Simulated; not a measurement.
# Charge state +1 of H_i (bond centre, by O) in Li3VO4 (Pmn2_1), part 2 of 2

Aim: the structure, spin and electronic states of H_i (bond centre, by O) in Li3VO4 (Pmn2_1) with charge +1. The model is a cell of 64 host atoms with 1 H put in.

Plane-wave PAW DFT, r2SCAN; relaxation and single points of a defect supercell at fixed charge in a uniform background.

So far: Starting point; Relaxation, r2SCAN.

## (2) Relaxation, r2SCAN (continued)

Level of this step: plane-wave PAW DFT, r2SCAN; relaxation of all atoms of a defect supercell at fixed charge in a uniform background.

Step by step:

```
step  energy less that of the first step (eV)  largest force component (eV/Å)
   1                                   0.0000                         57.0270
   2                                 -10.5840                         17.2016
   3                                 -13.4564                          7.5528
   4                                 -14.9375                          2.0497
   5                                 -15.4093                          1.6803
   6                                 -15.7867                          2.9366
   7                                 -16.2518                          4.5901
   8                                 -17.1383                          5.0300
   9                                 -17.8501                          2.8666
  10                                 -18.2423                          1.3141
  11                                 -18.4320                          0.5397
  12                                 -18.5142                          0.3058
  13                                 -18.5435                          0.6275
  14                                 -18.5666                          0.2306
  15                                 -18.5716                          0.2178
  16                                 -18.5591                          0.3267
  17                                 -18.5771                          0.0430
  18                                 -18.5773                          0.0080
  19                                 -18.5773                          0.0080
```

Relaxation step 16 was tried and not accepted.

The atoms that moved most (Å, from the sites as typed, ahead of the random displacement, the mean shift of all atoms taken out):

```
atom      dx      dy      dz  length
 H65   0.684  -1.014   1.096   1.642
Li16   0.118   0.058   0.794   0.805
Li10   0.013  -0.150  -0.191   0.243
 O52   0.045  -0.138  -0.029   0.148
 O49   0.002   0.029  -0.142   0.145
Li21   0.075   0.089   0.078   0.140
 O44  -0.032   0.099  -0.091   0.139
 O41  -0.016   0.018  -0.115   0.117
```

The largest force component ends at 0.0080 eV/Å, within the tolerance of 0.01 eV/Å. The energy fell by 18.58 eV, counted from the randomly displaced start.

Neighbours of H65 at the end:

```
atom  distance (Å)
 O52         0.977
 O44         2.006
Li16         2.047
Li10         2.087
 V32         2.453
Li24         2.670
 O64         2.734
Li20         2.816
 O38         2.826
 O54         2.863
```

## (3) Single point

This run also reports how far each state near the gap is spread.

qp1.point/input.yaml

```yaml
crystal:
  checkpoint: "../qp1.relax_smeared.run"
  host: checkpoint
total_charge: 1
basis:
  ecutwfc: 500
  xc_grid: 2
hamiltonian:
  xc: r2scan
kpoints:
  mp_grid: { grid: [1, 1, 1] }
scf:
  occupations: { method: fermi_dirac, width: 0.01 }
  max_iter: 100
output:
  forces: true
  eigenvalues: true
  charged_corrections:
    epsilon: [3.25, 3.13, 3.33]
    static_epsilon: [6.65, 6.29, 7.7]
    defect_position: [0.655632, 0.584557, 0.684134]
  eigenstates: { localisation: true }
  populations: true
  band_densities: [{ bands: [v1, v1] }, { bands: [c1, c1] }]
  write_density: true
  write_potential: true
  volumetric_format: npy
  elf: true
checkpoint:
  read: "../qp1.relax_smeared.run"
  write: "../qp1.point.run"
  compress: false
  write_wavefunctions: false
  write_every: 100000
```

On the command line:

```bash
$ dft run input.yaml --threads 4 --pin off --max-ram 7536MiB --backend cpu --events-out ev --progress --plain --runs-dir out
```

Numbers of over 12 decimals in the logs are rounded to 6 here.

The log of the run:

```text
[...]
crystal.checkpoint: the structure is that of <dir>, a `relax` run, at its step 19: its result, under r2scan at a charge of 1 e; 65 atoms read, 0 with a starting moment; crystal.structure_sha256 for this input is
[...]
Crystal: 65 atoms, lattice volume = 669.959 Å³
Basis set: ecut = 500 eV, 16981 PW (Γ), exchange–correlation on 144×144×144 points (8 copies of the dense FFT grid, shifted against one another)
Bands: 249, of which v1, the nominal top of the filled ones, is band 184 counted from 1 (183 counted from 0)
Symmetry: 1 space group operations
[...]
k-points: 1
[...]
SCF iter   1: F=—  HF=-46555.740242 eV  |F-HF|=—  |Δ(HF+E_count)|=         —  Δρ=6.26e-7  dr2=2.97e-9  dr2_τ=1.48e-10  ethr=2.55e-12  ⟨swp⟩=3.0  Hψ=603  notcnv=0
[...]
SCF iter   2: F=-46555.740242 eV  HF=-46555.740242 eV  |F-HF|=3.49e-10  |Δ(HF+E_count)|=  8.44e-10  Δρ=4.15e-7  dr2=1.49e-9  dr2_τ=6.19e-11  ethr=1.00e-12  ⟨swp⟩=6.0  Hψ=956  notcnv=0
SCF 1 converged in 2 iterations: F = -46555.740242 eV  dr2 = 1.49e-9
[...]
SCF converged after 2 iterations
Free energy (F): -46555.740242 eV
[...]
Internal energy: -46555.740242 eV  (E = F + TS)
E sigma→0 (E₀):  -46555.740242 eV
Fermi energy:    4.692713 eV
[...]
--- Forces (eV/Å), atoms counted from 1 ---
  atom   1  Li     0.00195409    -0.00055946     0.00204221
  atom   2  Li     0.00034374     0.00036798     0.00084373
  [... 7 atoms left out ...]
  atom  10  Li    -0.00110710     0.00241134    -0.00202913
  [... 2 atoms left out ...]
  atom  13  Li    -0.00384958     0.00379199     0.00270419
  [... 10 atoms left out ...]
  atom  24  Li    -0.00176501     0.00092086    -0.00197379
  [... 7 atoms left out ...]
  atom  32  V     -0.00080536     0.00331591    -0.00784267
  [... 14 atoms left out ...]
  atom  47  O     -0.00362343     0.00127275    -0.00172115
  [... 4 atoms left out ...]
  atom  52  O     -0.00427456    -0.00006515    -0.00321855
  [... 3 atoms left out ...]
  atom  56  O     -0.00378809     0.00278757    -0.00035973
  [... 4 atoms left out ...]
  atom  61  O     -0.00374663     0.00013846     0.00300847
  [... 2 atoms left out ...]
  atom  64  O     -0.00176885     0.00406401     0.00804617
  atom  65  H      0.00159969    -0.00134590     0.00634949
  max |Σ_I F_I| component: 1.47e-3 eV/Å
[...]
F Makov-Payne    = n/a  (the rows are of the electrons' constant alone; dft place-levels tells what screens the charge)
[...]
--- Band table (eV) ---
[...]
--- Löwdin populations: 65 sites ---
  site symbol       q [e]
     0     Li      2.2446
     1     Li      2.2461
  [... 7 atoms left out ...]
     9     Li      2.2415
  [... 2 atoms left out ...]
    12     Li      2.2443
  [... 10 atoms left out ...]
    23     Li      2.2422
  [... 7 atoms left out ...]
    31      V     11.5379
  [... 14 atoms left out ...]
    46      O      6.7562
  [... 4 atoms left out ...]
    51      O      6.7741
  [... 3 atoms left out ...]
    55      O      6.7680
  [... 4 atoms left out ...]
    60      O      6.7610
  [... 2 atoms left out ...]
    63      O      6.8372
    64      H      0.6360
  spilling = 0.005707 (of n_electrons = 368.000000)
--- Band densities, each state counted as filled ---
  window                                       electrons  max residual (eV)  cut levels
  bands: [v1, v1]                               2.000000            9.1e-10           0
  bands: [c1, c1]                               2.000000             1.1e-5           0
```

Elapsed: 4.5 s, on 4 threads of Intel Xeon Platinum 8488C (Sapphire Rapids), shared host; peak memory 1.2 GiB.

States next to the filling edge at the first k-point, on the run's own zero (eigenstates.tsv). The participation number counts the atoms that a state is spread over, of 65; bands count from 0.

```
spin  band  energy (eV)  occupation  participation  largest share on  share
both   178        2.667        2.00           12.9               O40   0.14
both   179        2.690        2.00           16.6               O45   0.13
both   180        2.708        2.00           19.3               O48   0.12
both   181        2.756        2.00           19.0               O51   0.11
both   182        2.792        2.00           20.9               O51   0.09
both   183        2.809        2.00           23.0               O45   0.10
both   184        6.574        0.00            2.1               V32   0.68
both   185        6.720        0.00            2.0               V32   0.69
both   186        7.238        0.00            3.2               V29   0.54
both   187        7.267        0.00            2.7               V29   0.60
both   188        7.303        0.00            3.2               V27   0.55
```

Under r2SCAN at the zone centre alone, the highest filled state is spread over 23 of 65 atoms, and the lowest empty one, 3.76 eV above it, is spread over 2 of 65 atoms.

Valence electrons by atom (Löwdin), nearest atoms first, with the excess over far atoms of the same element, which can also hold differences between inequivalent host sites (the log counts sites from 0):

```
atom  distance from the centre (Å)  electrons  excess
 V32                          0.90     11.538  -0.031
 O52                          0.96      6.774  -0.074
 H65                          1.65      0.636       -
 O61                          2.14      6.761  -0.087
 O56                          2.14      6.768  -0.080
 O47                          2.18      6.756  -0.092
Li24                          2.53      2.242  -0.003
Li10                          2.62      2.242  -0.003
```

Smooth density of the highest filled band in the bc plane at fractional x = 0.656, through the centre, with atoms of Li and V and O and H within 0.45 Å of it.

Values in units of 1e-2 Å⁻³, 13 rows by 16 columns, each cell a mean:
```
2.3 0.2 0.0 0.0 0.0 0.2 0.1 0.2 0.0 0.0 0.1 0.1 0.0 0.6 3.4 6.5
0.1 0.0 0.0 0.0 0.0 0.0 0.0 0.0 0.0 0.0 0.0 0.1 0.0 0.1 0.1 0.1
0.1 0.5 0.2 0.2 0.1 0.0 0.0 0.0 0.0 0.0 0.0 0.0 0.0 0.0 0.0 0.0
0.1 0.4 0.7 0.5 0.1 0.0 0.0 0.0 0.0 0.0 0.1 0.1 0.0 0.0 0.0 0.0
0.0 0.0 0.1 0.0 0.0 0.0 0.0 0.0 0.0 0.0 0.0 0.0 0.0 0.0 0.1 0.0
0.0 0.0 0.1 0.1 0.0 0.0 0.0 0.0 0.0 0.0 0.0 0.0 0.0 0.5 1.0 0.1
0.0 0.0 0.1 0.1 0.0 0.0 0.1 0.2 0.1 0.0 0.0 0.0 0.0 0.3 0.3 0.1
0.0 0.0 0.0 0.1 0.1 0.0 0.0 0.0 0.0 0.0 0.0 0.0 0.0 0.0 0.0 0.0
0.0 0.0 0.3 0.4 0.1 0.0 0.0 0.0 0.0 0.1 0.0 0.0 0.0 0.0 0.1 0.1
0.0 0.2 4.2 3.9 0.2 0.0 0.0 0.0 0.1 0.6 0.5 0.5 0.1 0.0 0.1 0.1
0.1 0.2 4.2 1.9 0.0 0.0 0.0 0.0 0.1 0.1 0.4 0.2 0.0 0.0 0.0 0.1
0.1 0.2 0.9 0.4 0.0 0.2 0.7 0.1 0.0 0.0 0.0 0.0 0.0 0.0 0.1 0.1
2.2 0.2 0.0 0.0 0.1 1.1 2.6 0.3 0.1 0.0 0.1 0.1 0.0 0.3 2.2 3.3
```
Columns run along b (9.6 Å), rows up along c (9.6 Å). Atoms in or near the plane, at fractional coordinates: Li at (0.25, 0.41), Li at (0.76, 0.92), V at (0.00, 0.16), V at (0.49, 0.66), O at (0.16, 0.77), O at (0.67, 0.27), O at (0.44, 0.05), O at (0.93, 0.55), O at (0.44, 0.48), O at (0.94, 0.98), O at (0.16, 0.20), O at (0.67, 0.69), H at (0.75, 0.64).

Smooth density of the lowest empty band in the bc plane at fractional x = 0.656, through the centre, with atoms of Li and V and O and H within 0.45 Å of it.

Ten steps, logarithmic in the rise over the least value, from '_' (0.0 Å⁻³) to '@' (1.7 Å⁻³), each cell a mean:
```
______________________________________________________
______________________________________________________
______________________________________________________
______________________________________________________
______________________________..______________________
______________________..::..----..__....______________
____________________..++######++..__....______________
____________________::**@@@@@@++..__......____________
______________________--%%@@@@##--____::::..__________
______________________--++**##++::____....____________
______________________......::::..____________________
__________________..--++==::__________________________
__________________..--++====::________________________
__________________......::::..________________________
__________________________..__________________________
______________________________________________________
______________________________________________________
______________________________________________________
______________________________________________________
______________________________________________________
______________________________________________________
______________________________________________________
______________________________________________________
______________________________________________________
```
Columns run along b (9.6 Å), rows up along c (9.6 Å). Atoms in or near the plane, at fractional coordinates: Li at (0.25, 0.41), Li at (0.76, 0.92), V at (0.00, 0.16), V at (0.49, 0.66), O at (0.16, 0.77), O at (0.67, 0.27), O at (0.44, 0.05), O at (0.93, 0.55), O at (0.44, 0.48), O at (0.94, 0.98), O at (0.16, 0.20), O at (0.67, 0.69), H at (0.75, 0.64).

ELF in the bc plane at fractional x = 0.656, through the centre, with atoms of Li and V and O and H within 0.45 Å of it. It is the smooth field of the valence electrons, not physical close to the nuclei.

Ten even steps from '0' (0.05 × 1e-1) to '9' (9.84 × 1e-1), each cell a mean:
```
862000014788741022003217756
740000000256410000069616888
300120033001000000069504676
013563033000000000001001221
147887200001100014665200000
268788510011111037888510000
147787400111366257667510000
233565200003777457578610000
663121000004777336799512322
564000000012443013576136753
221121000356654200110268774
101331001577577510000478886
101210220586577400000368875
000003981388875100000014542
000005971256641001100310000
000111110012100246511410000
002566531000002578851000110
113788862000014788873001111
744756872000002578862001125
754767851000013346641000157
752688620122146521210000267
311354201466346620000000134
531010004787633201110014666
862000015887741013200027866
```
Columns run along b (9.6 Å), rows up along c (9.6 Å). Atoms in or near the plane, at fractional coordinates: Li at (0.25, 0.41), Li at (0.76, 0.92), V at (0.00, 0.16), V at (0.49, 0.66), O at (0.16, 0.77), O at (0.67, 0.27), O at (0.44, 0.05), O at (0.93, 0.55), O at (0.44, 0.48), O at (0.94, 0.98), O at (0.16, 0.20), O at (0.67, 0.69), H at (0.75, 0.64).

From the caveats of place-levels on the r2SCAN run of this state at the zone centre alone, each cut to its opening words:

- charge +1: it parts from the run at its places by a charge that spreads by about 1.8 Å along one vector (1.3 Å or more is wide), by its potential at epsilon [3.25, 3.13, [...]
- charge +1: its only k-point is the zone centre, where a defect's energies can be off by tenths of an eV or more
- charge +1: its alignment with the host at atomic sites is doubtful: the mean over the far sites moves by -0.0778 eV from their farther parts to their nearer, more than [...]

## (4) Outcome

```json
{"charge": "+1", "total moment": "none, the run has no spin polarisation", "energy gained in the first finished relaxation of this state as set up": "18.58 eV, from the start as set up", "largest displacement from the places given at the start": "1.64 Å", "neighbours of H65": "O 0.98, O 2.01, Li 2.05, Li 2.09, V 2.45, Li 2.67 Å", "highest filled state at the first k-point": "spread over 23 of 65 atoms", "lowest empty state at the first k-point": "3.76 eV above it, spread over 2 of 65 atoms"}
```

In words: At charge +1 the cell relaxes by 18.58 eV from its start (a figure that depends in part on that start) in its first finished relaxation; after the last one (r2SCAN) atoms stand up to 1.64 Å from the places given at the start; at the first k-point the highest filled state is spread over 23 of 65 atoms and the lowest empty one lies 3.76 eV above it. place-levels (r2SCAN) holds charge +1 at 0 μB. The energy fell by 18.577 eV from the randomly displaced start; against the sites as typed, H65 ends farthest off, by 1.64 Å, once the mean shift is taken out. H65 ends 1.65 Å from where it was put, so the defect's name tells the start alone. Against a neutral run at the same places, place-levels reads the difference in charge as wide (1.81 Å where it is widest against the cell, wide from 1.34 Å); the carrier so read can be that of either run. Keep in mind: sampling at the zone centre alone can move energies of charged and open-shell states by tenths of an eV or more in cells of this size; r2SCAN makes the gap too small and tends to spread out bound carriers.

[Logs are printed without paths, hosts, clocks, repeated set-up lines and the standing remarks that a program may print on its own settings, such as how far it seeks lower states.]

[Hosts, paths, dates, database ids (printed as entryN), source tags and the programs' standing remarks are cut or masked in the printed files.]

[A defect's name tells the site on which it was built; relaxed atoms can leave that site.]

[For some hosts the program warned that the k-mesh of the response run may be too coarse for force constants and the static dielectric constant; such warnings are not shown here.]
